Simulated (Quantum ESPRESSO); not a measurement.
## Re: heat capacity C_V against temperature, fitted and tested on a withheld row

This is not the structure that Re takes at ambient pressure and room temperature (hexagonal, No. 194); it is a model or a phase of other conditions.

System: Re, 1 Re in the cell, space group Fm-3m. Cell as run: a = 2.728, b = 2.728, c = 2.728 Å, angles 60.0, 60.0, 60.0°, 1 atoms. From the study “Re (Fm-3m): from the cell to the phonon bands”.

Method: DFT LDA, scalar-relativistic, plane waves, PseudoDojo norm-conserving pseudopotentials (Quantum ESPRESSO 7.5). Settings shared by all rows: cutoff 79 Ry, 16×16×16 k-mesh, Marzari-Vanderbilt occupations, smearing width 0.02 Ry, 4×4×4 q-mesh, acoustic sum rule “simple”, DOS mesh 20×20×20. These are harmonic frequencies at zero temperature: anharmonic shifts and linewidths and thermal expansion are left out. Spin-orbit coupling is left out, which can matter for the heavy elements here.

Harmonic thermodynamic functions per atom, summed over the density of states scaled to three modes an atom; melting is ignored.

Computed values, one withheld:

```
temperature (K)  heat capacity C_V (J/mol-atom/K)
              0                              0.00
             50                              8.95
            100                             18.60
            200                             23.10
            300                             24.10
            400                             24.46
            500                                 ?
            600                             24.73
            700                             24.79
            800                             24.82
            900                             24.85
           1000                             24.87
```

Q: What heat capacity C_V should the row at temperature = 500 K hold? Fit a suitable law to the other rows.

**Law.** At high temperature the harmonic heat capacity approaches 3R as C_V = 3R (1 − Θ²/20T² + b/T⁴), a parabola in 1/T², with Θ the second-moment Debye temperature. Only rows above 0.85 × 3R are used. In symbols, C_V = c0 + c1 w + c2 w², w = 10⁴/T², with heat capacity C_V in J/mol-atom/K.

**Fit.** Least squares on 8 rows gives c0 = 24.9461, c1 = -7.8364 and c2 = 1.8114.

```
temperature (K)         w  computed     fit  computed − fit
            200      0.25     23.10  23.100           0.000
            300   0.11111     24.10  24.098           0.002
            400    0.0625     24.46  24.463          -0.003
            600  0.027778     24.73  24.730           0.000
            700  0.020408     24.79  24.787           0.003
            800  0.015625     24.82  24.824          -0.004
            900  0.012346     24.85  24.850           0.000
           1000      0.01     24.87  24.868           0.002
```

The intercept, 24.95, stands against 3R = 24.94 J/(mol K). From the linear term, Θ = √(−20 × 10⁴ c1 / c0) = 251 K.

**Prediction.** At temperature = 500 K, w = 0.04, so the law predicts 24.636 J/mol-atom/K. The computed value is 24.64 J/mol-atom/K, within one unit of its last digit of the prediction. The row lies between fitted rows, so this is an interpolation. The miss is of the size of the rounding of the printed values.

Measured cost of this study's runs, whether or not they are used above (LDA, Re, 1 atom, k-mesh 16×16×16, cutoff 79 Ry), on shared hosts:

| program | run | q-mesh | hardware | wall time |
| --- | --- | --- | --- | --- |
| Quantum ESPRESSO's pw.x | SCF | – | 4 MPI ranks of Intel Xeon Platinum 8375C at 2.90GHz (Ice Lake) | 6.2 s |
| Quantum ESPRESSO's ph.x | phonons by linear response | 4×4×4 | 4 MPI ranks of Intel Xeon Platinum 8375C at 2.90GHz (Ice Lake) | 35 min |
| Quantum ESPRESSO's matdyn.x | phonon density of states | 4×4×4 | 1 thread of Intel Xeon Platinum 8375C at 2.90GHz (Ice Lake) | 4.2 s |

Each time is that of one step. Some steps read the files of earlier runs, which need not all be listed here.

[Host names and launcher messages were left out of these logs when they were recorded.]

[Logs are printed without paths, hosts, clocks, repeated set-up lines and the standing remarks that a program may print on its own settings, such as how far it seeks lower states.]

[Hosts, paths, dates, database ids (printed as entryN), source tags and the programs' standing remarks are cut or masked in the printed files.]
